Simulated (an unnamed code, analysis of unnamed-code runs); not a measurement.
# V_O (site 2) (0) in a 128-atom cell of TiAl2O5 (Cmcm)

One charge state (0) of a vacancy in TiAl2O5 (Cmcm), run in a cell of 128 host atoms with 1 O taken out.

Main program and level: unnamed code; plane-wave PAW DFT, PBEsol; relaxation and single points of a defect supercell.

## (1) The structure

The cell holds 127 atoms: 16 Ti, 32 Al and 79 O. Its edges and angles: a = 14.415 Å, b = 10.030 Å, c = 9.641 Å, α = 90.0°, β = 90.0°, γ = 111.1°. It derives from TiAl2O5 (space group Cmcm). Nearest the centre at fractional (0.547, 0.688, 0.433): Al54 at 1.86 Å, Al86 at 1.86 Å, Al85 at 2.00 Å, Ti81 at 2.13 Å, O57 at 2.50 Å, O89 at 2.50 Å, O94 at 2.55 Å, O61 at 2.56 Å.

The host's dielectric constants go in as inputs: (4.04, 4.01, 4.42) for the electrons alone, (10.47, 9.50, 23.16) with the ions, from a response run on this crystal (DFPT, PBEsol) at that run's own cell.

The cell's shortest repeat is 9.6 Å.

The run is spin-polarised, with the moment locked to 2 μB.

## (2) Geometry, PBEsol

Each atom starts 0.03 Å or so off its site in a random direction. Forces are taken at the zone centre alone. The moment is locked at 2 μB to get this spin state; other moments, where tried, are runs of their own.

The input, q0_M2.relax_smeared/input.yaml:

```yaml
crystal:
  lattice:
    - [-3.60384442, 0.0, 0.0]
    - [1.80192221, -4.68023233, 0.0]
    - [0.0, 0.0, 9.64149422]
  atoms:
    - { symbol: Ti, position: [0.31511455, 0.6302291, 0.25] }
    - { symbol: Ti, position: [0.68488545, 0.3697709, 0.75] }
    - { symbol: Al, position: [0.3592375, 0.71847499, 0.94385021] }
    - { symbol: Al, position: [0.6407625, 0.28152501, 0.05614979] }
    - { symbol: Al, position: [0.3592375, 0.71847499, 0.55614979] }
    - { symbol: Al, position: [0.6407625, 0.28152501, 0.44385021] }
    - { symbol: O, position: [0.18764941, 0.37529883, 0.06674334] }
    - { symbol: O, position: [0.81235059, 0.62470117, 0.93325666] }
    - { symbol: O, position: [0.81235059, 0.62470117, 0.56674334] }
    - { symbol: O, position: [0.18764941, 0.37529883, 0.43325666] }
    - { symbol: O, position: [0.4553213, 0.91064261, 0.11760341] }
    - { symbol: O, position: [0.5446787, 0.08935739, 0.88239659] }
    - { symbol: O, position: [0.7357844, 0.47156881, 0.25] }
    - { symbol: O, position: [0.2642156, 0.52843119, 0.75] }
    - { symbol: O, position: [0.4553213, 0.91064261, 0.38239659] }
    - { symbol: O, position: [0.5446787, 0.08935739, 0.61760341] }
  supercell: [4, 2, 1]
  defects: [{ vacancy: 89 }]
basis:
  ecutwfc: 420
  xc_grid: 2
hamiltonian:
  xc: pbesol
kpoints:
  mp_grid: { grid: [1, 1, 1] }
magnetization:
  spin_polarized: true
  initial_magnetization: 2
  spin_locking: { lock_magnetization: hard }
scf:
  occupations: { method: fermi_dirac, width: 0.01 }
  max_iter: 100
output:
  forces: true
  charged_corrections: { epsilon: [4.04, 4.01, 4.42], static_epsilon: [10.47, 9.5, 23.16] }
relax:
  f_tol: 0.01
  max_steps: 80
  random_displacement: { amplitude: 0.03, seed: 9 }
checkpoint:
  write: "../q0_M2.relax_smeared.run"
  compress: false
  write_wavefunctions: true
  write_every: 100000
```

Launch:

```
> dft run input.yaml --threads 4 --pin off --max-ram 7536MiB --backend cpu --events-out ev --progress --plain --runs-dir out
```

Numbers of over 12 decimals in the logs are rounded to 6 here.

Log:

```text
[... repeated set-up lines and file paths are left out, and long positions are rounded to six places ...]
Engine: dft, x86_64-unknown-linux-gnu
Pseudopotentials: kind: paw
Pseudopotential: Ti, paw, valence charge 12, recommended cutoff 420 eV (normal), Ti.paw
Pseudopotential: Al, paw, valence charge 3, recommended cutoff 420 eV (normal), Al.paw
Pseudopotential: O, paw, valence charge 6, recommended cutoff 420 eV (normal), O.paw
Functional definition: PBEsol
  exchange = pbesol_x
  correlation = pbesol_c
Crystal: 127 atoms, lattice volume = 1300.971 Å³
Basis set: ecut = 420 eV, 25385 PW (Γ), exchange–correlation on 200×144×144 points (8 copies of the dense FFT grid, shifted against one another)
Bands: 509, of which v1, the nominal top of the filled ones, is band 381 counted from 1 (380 counted from 0)
Symmetry: 1 space group operations
k-points: 1
Non-local potential: Ti, projectors of the file, l = 0: 3, l = 1: 2, l = 2: 3, l = 3: 1
Non-local potential: Al, projectors of the file, l = 0: 2, l = 1: 2, l = 2: 1
Non-local potential: O, projectors of the file, l = 0: 2, l = 1: 2, l = 2: 1
PAW form: soft (Blöchl's): semilocal exchange-correlation on the pseudo side does not see the compensation charge
PAW frozen core: Ti, regenerated for the run's functional, and the local potential with it (the file was generated under x = pbe(κ = 0.804, μ = 0.219515), c = pbe(β = 0.066725))
PAW frozen core: Al, regenerated for the run's functional, and the local potential with it (the file was generated under x = pbe(κ = 0.804, μ = 0.219515), c = pbe(β = 0.066725))
PAW frozen core: O, regenerated for the run's functional, and the local potential with it (the file was generated under x = pbe(κ = 0.804, μ = 0.219515), c = pbe(β = 0.066725))
PAW one-centre angular grid: Ti, 590 points (default); XC on 64 Gauss nodes
PAW one-centre angular grid: Al, 110 points (default); XC on 64 Gauss nodes
PAW one-centre angular grid: O, 110 points (default); XC on 64 Gauss nodes
Initial density: superposition of atomic densities (chi_scale 0.1, normalization cell, long waves kept (reshape's long-wave potential 0.25 eV rms))
Starting moments: Σ|m| = 2 μB on 127 of 127 sites
Initial wavefunctions: pseudopotential atomic-orbital guess
Functional: x = pbesol(κ = 0.804, μ = 0.123457), c = pbesol(β = 0.046)
SCF iter   1: F=—  HF=-100899.062256 eV  |F-HF|=—  |Δ(HF+E_count)|=         —  Δρ=4.82e-2 (↑4.82e-2 ↓4.26e-2)  dr2=1.58e2  dr2_m=1.16e0  M=2.000 μB ∫|m|=2.059 μB  β_m=0.30  ethr=3.10e-3  ⟨swp⟩=6.0  Hψ=4008  notcnv=0  defer=182
preconditioner: auto → Resta (q_TF=auto, 2.496 Å⁻¹)  ε∞=5.4  [insulator: Δε(μ)=0.217 eV  Ē_g=12.413 eV  σ=0.010 eV  W_gap=1.00  n_scr=328 (ndim 8)  ℏωp=25.9 eV  f_vac=0.000  D(μ)=0.00/eV (n_scr^D=0)  ε∞_Penn≈5.4]
spin=Collinear: Resta preconditioning applied to the charge; magnetization (m = ρ↑ − ρ↓) channel mixes plain (no charge-response kernel on spin).
SCF iter   2: F=—  HF=-100873.728003 eV  |F-HF|=—  |Δ(HF+E_count)|=    2.53e1  Δρ=2.83e-2 (↑2.83e-2 ↓2.72e-2)  dr2=5.45e1  dr2_m=2.35e-1  M=2.000 μB ∫|m|=2.045 μB  β_m=0.42  ethr=3.10e-3  ⟨swp⟩=2.0  Hψ=1932  notcnv=0  defer=228
SCF iter   3: F=—  HF=-100863.220341 eV  |F-HF|=—  |Δ(HF+E_count)|=    1.05e1  Δρ=2.54e-2 (↑2.54e-2 ↓1.71e-2)  dr2=3.18e1  dr2_m=6.07e-1  M=2.000 μB ∫|m|=2.148 μB  β_m=0.41  ethr=3.10e-3  ⟨swp⟩=2.5  Hψ=2351  notcnv=0  defer=231
SCF iter   4: F=—  HF=-100859.474348 eV  |F-HF|=—  |Δ(HF+E_count)|=    3.75e0  Δρ=1.12e-2 (↑1.12e-2 ↓9.18e-3)  dr2=4.39e0  dr2_m=8.83e-2  M=2.000 μB ∫|m|=2.110 μB  β_m=0.48  ethr=3.10e-3  ⟨swp⟩=3.0  Hψ=2316  notcnv=0  defer=233
SCF iter   5: F=—  HF=-100859.133821 eV  |F-HF|=—  |Δ(HF+E_count)|=   3.41e-1  Δρ=8.38e-3 (↑8.38e-3 ↓4.68e-3)  dr2=2.81e0  dr2_m=1.14e-1  M=2.000 μB ∫|m|=2.146 μB  β_m=0.45  ethr=5.76e-4  ⟨swp⟩=4.0  Hψ=2367  notcnv=0  defer=223
SCF iter   6: F=—  HF=-100859.074644 eV  |F-HF|=—  |Δ(HF+E_count)|=   5.92e-2  Δρ=6.09e-3 (↑6.09e-3 ↓2.31e-3)  dr2=1.18e0  dr2_m=8.46e-2  M=2.000 μB ∫|m|=2.167 μB  β_m=0.44  ethr=3.69e-4  ⟨swp⟩=4.0  Hψ=2763  notcnv=0  defer=227
SCF iter   7: F=—  HF=-100859.033421 eV  |F-HF|=—  |Δ(HF+E_count)|=   4.12e-2  Δρ=2.15e-3 (↑2.15e-3 ↓1.19e-3)  dr2=1.78e-1  dr2_m=9.41e-3  M=2.000 μB ∫|m|=2.152 μB  β_m=0.48  ethr=1.55e-4  ⟨swp⟩=5.0  Hψ=2770  notcnv=0  defer=224
SCF iter   8: F=—  HF=-100859.064660 eV  |F-HF|=—  |Δ(HF+E_count)|=   3.12e-2  Δρ=2.33e-3 (↑2.33e-3 ↓7.67e-4)  dr2=1.77e-1  dr2_m=1.45e-2  M=2.000 μB ∫|m|=2.176 μB  β_m=0.48  ethr=2.33e-5  ⟨swp⟩=7.5  Hψ=1642  notcnv=0  defer=224
SCF iter   9: F=—  HF=-100859.081634 eV  |F-HF|=—  |Δ(HF+E_count)|=   1.70e-2  Δρ=9.56e-4 (↑9.56e-4 ↓4.66e-4)  dr2=3.74e-2  dr2_m=1.61e-3  M=2.000 μB ∫|m|=2.165 μB  β_m=0.55  ethr=2.33e-5  ⟨swp⟩=6.5  Hψ=1231  notcnv=0  defer=222
SCF iter  10: F=—  HF=-100859.090656 eV  |F-HF|=—  |Δ(HF+E_count)|=   9.02e-3  Δρ=5.89e-4 (↑5.89e-4 ↓3.20e-4)  dr2=1.53e-2  dr2_m=4.95e-4  M=2.000 μB ∫|m|=2.166 μB  β_m=0.49  ethr=4.91e-6  ⟨swp⟩=6.5  Hψ=1828  notcnv=0  defer=222
SCF iter  11: F=—  HF=-100859.093419 eV  |F-HF|=—  |Δ(HF+E_count)|=   2.76e-3  Δρ=2.43e-4 (↑2.43e-4 ↓1.43e-4)  dr2=2.65e-3  dr2_m=1.01e-4  M=2.000 μB ∫|m|=2.167 μB  β_m=0.51  ethr=2.01e-6  ⟨swp⟩=6.0  Hψ=1642  notcnv=0  defer=222
SCF iter  12: F=—  HF=-100859.094582 eV  |F-HF|=—  |Δ(HF+E_count)|=   1.16e-3  Δρ=2.18e-4 (↑2.18e-4 ↓8.37e-5)  dr2=1.48e-3  dr2_m=1.21e-4  M=2.000 μB ∫|m|=2.167 μB  β_m=0.54  ethr=3.48e-7  ⟨swp⟩=4.0  Hψ=1754  notcnv=0  defer=222
SCF iter  13: F=—  HF=-100859.095999 eV  |F-HF|=—  |Δ(HF+E_count)|=   1.42e-3  Δρ=7.78e-5 (↑7.78e-5 ↓5.12e-5)  dr2=2.57e-4  dr2_m=8.90e-6  M=2.000 μB ∫|m|=2.168 μB  β_m=0.51  ethr=1.95e-7  ⟨swp⟩=2.0  Hψ=1534  notcnv=0  defer=222
SCF iter  14: F=—  HF=-100859.096049 eV  |F-HF|=—  |Δ(HF+E_count)|=   5.04e-5  Δρ=6.56e-5 (↑6.56e-5 ↓2.72e-5)  dr2=1.27e-4  dr2_m=1.25e-5  M=2.000 μB ∫|m|=2.167 μB  β_m=0.53  ethr=3.37e-8  ⟨swp⟩=2.5  Hψ=1463  notcnv=0  defer=222
SCF iter  15: F=—  HF=-100859.096061 eV  |F-HF|=—  |Δ(HF+E_count)|=   1.19e-5  Δρ=2.26e-5 (↑2.26e-5 ↓1.88e-5)  dr2=2.10e-5  dr2_m=3.68e-7  M=2.000 μB ∫|m|=2.167 μB  β_m=0.52  ethr=1.67e-8  ⟨swp⟩=2.0  Hψ=1500  notcnv=0  defer=222
SCF iter  16: F=—  HF=-100859.096067 eV  |F-HF|=—  |Δ(HF+E_count)|=   5.52e-6  Δρ=1.51e-5 (↑1.51e-5 ↓9.27e-6)  dr2=8.15e-6  dr2_m=3.83e-7  M=2.000 μB ∫|m|=2.167 μB  β_m=0.56  ethr=2.75e-9  ⟨swp⟩=2.0  Hψ=1527  notcnv=0  defer=222
SCF iter  17: F=—  HF=-100859.096068 eV  |F-HF|=—  |Δ(HF+E_count)|=   1.58e-6  Δρ=1.04e-5 (↑1.04e-5 ↓6.43e-6)  dr2=5.33e-6  dr2_m=1.67e-7  M=2.000 μB ∫|m|=2.167 μB  β_m=0.50  ethr=1.07e-9  ⟨swp⟩=2.0  Hψ=1557  notcnv=0  defer=222
[...]
greatest PAW one-centre occupation: 0.999 electrons in one spin orbital (limit 2), on the Ti atom at site 1 (counted from 0), in its partial waves of l = 0
relax step   1: F+E_penalty+E_count = -100859.09606871 eV  Δ(F+E_penalty+E_count) = +0.000e0 eV  max|allowed force component| = 2.126e0 eV/Å  Δτ_max = 0.0000 Å  (19 SCF iters, dr2 threshold 2.50e-6 eV, accepted)
[... the SCF cycles and remarks between the steps are left out from here to the last step ...]
relax step   2: F+E_penalty+E_count = -100860.29945314 eV  Δ(F+E_penalty+E_count) = -1.203e0 eV  max|allowed force component| = 8.918e-1 eV/Å  Δτ_max = 0.0756 Å  (9 SCF iters, dr2 threshold 1.00e-4 eV, accepted)
relax step   3: F+E_penalty+E_count = -100860.87379962 eV  Δ(F+E_penalty+E_count) = -5.743e-1 eV  max|allowed force component| = 1.513e-1 eV/Å  Δτ_max = 0.1059 Å  (11 SCF iters, dr2 threshold 4.97e-5 eV, accepted)
relax step   4: F+E_penalty+E_count = -100860.88460242 eV  Δ(F+E_penalty+E_count) = -1.080e-2 eV  max|allowed force component| = 6.812e-2 eV/Å  Δτ_max = 0.0210 Å  (10 SCF iters, dr2 threshold 1.43e-6 eV, accepted)
relax step   5: F+E_penalty+E_count = -100860.88650902 eV  Δ(F+E_penalty+E_count) = -1.907e-3 eV  max|allowed force component| = 1.315e-2 eV/Å  Δτ_max = 0.0069 Å  (10 SCF iters, dr2 threshold 2.90e-7 eV, accepted)
SCF iter   1: F=—  HF=-100860.885467 eV  |F-HF|=—  |Δ(HF+E_count)|=         —  Δρ=5.25e-5 (↑5.25e-5 ↓5.25e-5)  dr2=8.84e-5  dr2_m=9.01e-7  M=2.000 μB ∫|m|=2.241 μB  β_m=0.30  ethr=1.61e-7  ⟨swp⟩=4.0  Hψ=2379  notcnv=0  defer=211
SCF iter   2: F=—  HF=-100860.886579 eV  |F-HF|=—  |Δ(HF+E_count)|=   1.11e-3  Δρ=3.65e-5 (↑3.64e-5 ↓3.65e-5)  dr2=4.21e-5  dr2_m=4.64e-7  M=2.000 μB ∫|m|=2.241 μB  β_m=0.60  ethr=1.16e-8  ⟨swp⟩=1.0  Hψ=1172  notcnv=0  defer=211
SCF iter   3: F=—  HF=-100860.886572 eV  |F-HF|=—  |Δ(HF+E_count)|=   7.47e-6  Δρ=2.40e-5 (↑2.40e-5 ↓1.20e-5)  dr2=2.35e-5  dr2_m=9.02e-7  M=2.000 μB ∫|m|=2.241 μB  β_m=0.50  ethr=5.53e-9  ⟨swp⟩=2.0  Hψ=1535  notcnv=0  defer=211
SCF iter   4: F=—  HF=-100860.886570 eV  |F-HF|=—  |Δ(HF+E_count)|=   1.98e-6  Δρ=1.02e-5 (↑1.02e-5 ↓4.92e-6)  dr2=4.32e-6  dr2_m=1.65e-7  M=2.000 μB ∫|m|=2.241 μB  β_m=0.45  ethr=3.08e-9  ⟨swp⟩=2.0  Hψ=1532  notcnv=0  defer=211
SCF iter   5: F=—  HF=-100860.886570 eV  |F-HF|=—  |Δ(HF+E_count)|=   2.80e-7  Δρ=3.30e-6 (↑3.30e-6 ↓2.69e-6)  dr2=4.72e-7  dr2_m=7.54e-9  M=2.000 μB ∫|m|=2.241 μB  β_m=0.50  ethr=5.67e-10  ⟨swp⟩=2.5  Hψ=1312  notcnv=0  defer=211
SCF iter   6: F=—  HF=-100860.886570 eV  |F-HF|=—  |Δ(HF+E_count)|=   3.93e-9  Δρ=2.38e-6 (↑2.38e-6 ↓1.42e-6)  dr2=2.26e-7  dr2_m=8.16e-9  M=2.000 μB ∫|m|=2.241 μB  β_m=0.48  ethr=6.19e-11  ⟨swp⟩=2.0  Hψ=1540  notcnv=0  defer=211
iter 7 did not close the SCF: its close was put off for a magnetic moment that had not settled (scf_convergence_deferred on its scf_iter line)
SCF iter   7: F=-100860.886570 eV  HF=-100860.886570 eV  |F-HF|=1.69e-8  |Δ(HF+E_count)|=   3.14e-9  Δρ=9.53e-7 (↑9.53e-7 ↓6.63e-7)  dr2=4.00e-8  dr2_m=1.09e-9  M=2.000 μB ∫|m|=2.241 μB  β_m=0.47  ethr=1.31e-11  ⟨swp⟩=2.0  Hψ=2550  notcnv=0
SCF iter   8: F=-100860.886570 eV  HF=-100860.886570 eV  |F-HF|=5.09e-10  |Δ(HF+E_count)|=   3.09e-9  Δρ=4.98e-7 (↑4.98e-7 ↓3.81e-7)  dr2=9.79e-9  dr2_m=3.57e-10  M=2.000 μB ∫|m|=2.241 μB  ethr=5.25e-12  ⟨swp⟩=1.0  Hψ=2557  notcnv=0
SCF 6 converged in 8 iterations: F = -100860.886570 eV  dr2 = 9.79e-9
relax step   6: F+E_penalty+E_count = -100860.88656956 eV  Δ(F+E_penalty+E_count) = -6.054e-5 eV  max|allowed force component| = 5.694e-3 eV/Å  Δτ_max = 0.0020 Å  (8 SCF iters, accepted)
NSCF: frozen V_eff on 1 k-points
the band table was solved once a step of the walk had ended and its energy, with any forces and stress, was formed, with the checks that follow a solve (4156 applications of the Hamiltonian). They found nothing against the state; [...]
SCF converged after 8 iterations
Stability checked in part: among states of this total moment the steps that led to this state did not find it unstable. No probe was made; neither looks for a lower state of another moment (fixed_total_moment; see scf.lower_state_search)
Magnetization: 2.0000 μB (382.0000 up, 380.0000 down)
Absolute magnetization: 2.2411 μB (∫|ρ↑−ρ↓|, with the PAW one-centre terms)
Spin contamination: 0.0042 ħ² per cell (⟨S²⟩ above its minimum at these occupations)
Per-site moments (μB) at R_I (Å): [(0.035326, 0.757138), (0.035519, 0.754987), (0.00011757, 0.755579), [... 124 left out ...]
Free energy (F): -100860.886570 eV
Harris-Foulkes:  -100860.886570 eV  (|F-HF|=5.09e-10)
Internal energy: -100860.886562 eV  (E = F + TS)
E sigma→0 (E₀):  -100860.886566 eV
Entropy (-TS):   -0.000007 eV (-0.000 meV/atom)
Fermi energy:    9.896414 (↑ 9.924496, ↓ 8.370988) eV
--- Per-component energies (eV) ---
  E_band       = -3728.071561
  E_kinetic    = 19207.707634
  E_local      = -49274.058003  (includes V_loc(G=0)·N_el)
  E_nonlocal   = 4179.535977
  E_hartree    = 19096.755332
  E_xc         = -8658.483466
  E_vxc        = -10390.928574  (∫ρ·V_xc dr)
  E_paw        = -42942.514257  (= ΣΔE_a)
  E_vpaw       = -5644.038305  (= ΣTr[D̂ρ^β])
  E_aug_tail   = 0.198203  (compensation charges beyond the density's cutoff)
  E_ewald      = -42475.658326
  E_core_change = 5.630343  (= ΣΔE_core)
  E_smearing   = -0.000007  (= −TS)
  E_closure    = 0.000000  (closes the sum)
  Σ components = -100860.886570   (vs F -100860.886570, Δ=0.00e0)
--- Forces (eV/Å), atoms counted from 1 ---
  atom   1  Ti    -0.00287663    -0.00007531     0.00028184
  atom   2  Ti     0.00442272    -0.00069383    -0.00041383
  [... 51 atoms left out ...]
  atom  54  Al     0.00016052    -0.00009832     0.00060549
  [... 2 atoms left out ...]
  atom  57  O     -0.00070866     0.00047873    -0.00073879
  [... 3 atoms left out ...]
  atom  61  O     -0.00009637     0.00075718     0.00001122
  [... 2 atoms left out ...]
  atom  64  O      0.00011400    -0.00026564    -0.00021305
  [... 16 atoms left out ...]
  atom  81  Ti     0.00061056    -0.00138663    -0.00143321
  [... 3 atoms left out ...]
  atom  85  Al     0.00045713    -0.00050114     0.00070138
  atom  86  Al    -0.00266408    -0.00055018     0.00129259
  [... 2 atoms left out ...]
  atom  89  O      0.00019130     0.00014490     0.00053800
  [... 2 atoms left out ...]
  atom  92  O      0.00089244     0.00012540     0.00091908
  [... 1 atom left out ...]
  atom  94  O     -0.00086459     0.00001880     0.00053132
  [... 33 atoms left out ...]
  max |Σ_I F_I| component: 1.98e-5 eV/Å
--- Band table (eV) ---
  k-point 0 ↑: bands = ["-49.1500", "-49.1450", "-49.1225", "-49.1199", [... 501 left out ...] "17.4007", "17.4905", "17.5514", "17.6395"]
  k-point 0 ↓: bands = ["-49.0436", "-49.0413", "-49.0354", "-49.0234", [... 501 left out ...] "17.4123", "17.5568", "17.5861", "17.6713"]
--- Relaxed structure (6 steps of the walk, 6 accepted, 0 SCFs on fresh bases) ---
  F+E_penalty+E_count = -100860.88656956 eV   max|allowed force component| = 5.694e-3 eV/Å
  atoms:
    - { symbol: Ti, position: [0.078675, 0.314471, 0.250238] }
    - { symbol: Ti, position: [0.171229, 0.185155, 0.749637] }
    [... 51 atoms left out ...]
    - { symbol: Al, position: [0.401018, 0.635673, 0.442890] }
    [... 2 atoms left out ...]
    - { symbol: O, position: [0.457021, 0.803570, 0.557283] }
    [... 3 atoms left out ...]
    - { symbol: O, position: [0.436179, 0.730375, 0.261614] }
    [... 2 atoms left out ...]
    - { symbol: O, position: [0.389412, 0.543149, 0.614921] }
    [... 16 atoms left out ...]
    - { symbol: Ti, position: [0.579437, 0.817584, 0.246031] }
    [... 3 atoms left out ...]
    - { symbol: Al, position: [0.592916, 0.871982, 0.567810] }
    - { symbol: Al, position: [0.667406, 0.637435, 0.442774] }
    [... 2 atoms left out ...]
    - { symbol: O, position: [0.695426, 0.805264, 0.557568] }
    [... 2 atoms left out ...]
    - { symbol: O, position: [0.679873, 0.731847, 0.260982] }
    [... 1 atom left out ...]
    - { symbol: O, position: [0.612213, 0.949469, 0.387561] }
    [... 33 atoms left out ...]
```

Elapsed: 5.3 min, on 4 threads of Intel Xeon Platinum 8259CL at 2.50GHz (Skylake/Cascade Lake), shared host; peak memory 4.1 GiB.

Step by step:

| step | energy less that of the first step (eV) | largest force component (eV/Å) |
| --- | --- | --- |
| 1 | 0.0000 | 2.1261 |
| 2 | -1.2034 | 0.8918 |
| 3 | -1.7777 | 0.1513 |
| 4 | -1.7885 | 0.0681 |
| 5 | -1.7904 | 0.0131 |
| 6 | -1.7905 | 0.0057 |

The atoms that moved most (Å, from the sites as typed, ahead of the random displacement):

| atom | dx | dy | dz | length |
| --- | --- | --- | --- | --- |
| Al85 | 0.003 | -0.118 | 0.112 | 0.163 |
| O57 | -0.087 | 0.083 | -0.092 | 0.151 |
| O89 | 0.086 | 0.067 | -0.089 | 0.141 |
| O61 | -0.050 | 0.052 | 0.111 | 0.133 |
| Al54 | 0.115 | 0.049 | -0.010 | 0.126 |
| O92 | 0.046 | 0.038 | 0.105 | 0.121 |
| Al86 | -0.114 | 0.032 | -0.011 | 0.119 |
| Ti66 | -0.001 | -0.082 | 0.027 | 0.086 |

The largest force component ends at 0.0057 eV/Å, within the tolerance of 0.01 eV/Å. The energy fell by 1.79 eV, counted from the randomly displaced start.

The atoms nearest to the centre after the run:

| atom | distance (Å) |
| --- | --- |
| Al86 | 1.977 |
| Al54 | 1.979 |
| Al85 | 2.159 |
| Ti81 | 2.177 |
| O57 | 2.354 |
| O89 | 2.366 |
| O61 | 2.442 |
| O92 | 2.453 |
| O94 | 2.490 |

(Continued in part 2 of 2.)

[Logs are printed without paths, hosts, clocks, repeated set-up lines and the standing remarks that a program may print on its own settings, such as how far it seeks lower states.]

[Hosts, paths, dates, database ids (printed as entryN), source tags and the programs' standing remarks are cut or masked in the printed files.]

[A defect's name tells the site on which it was built; relaxed atoms can leave that site.]

[For some hosts the program warned that the k-mesh of the response run may be too coarse for force constants and the static dielectric constant; such warnings are not shown here.]
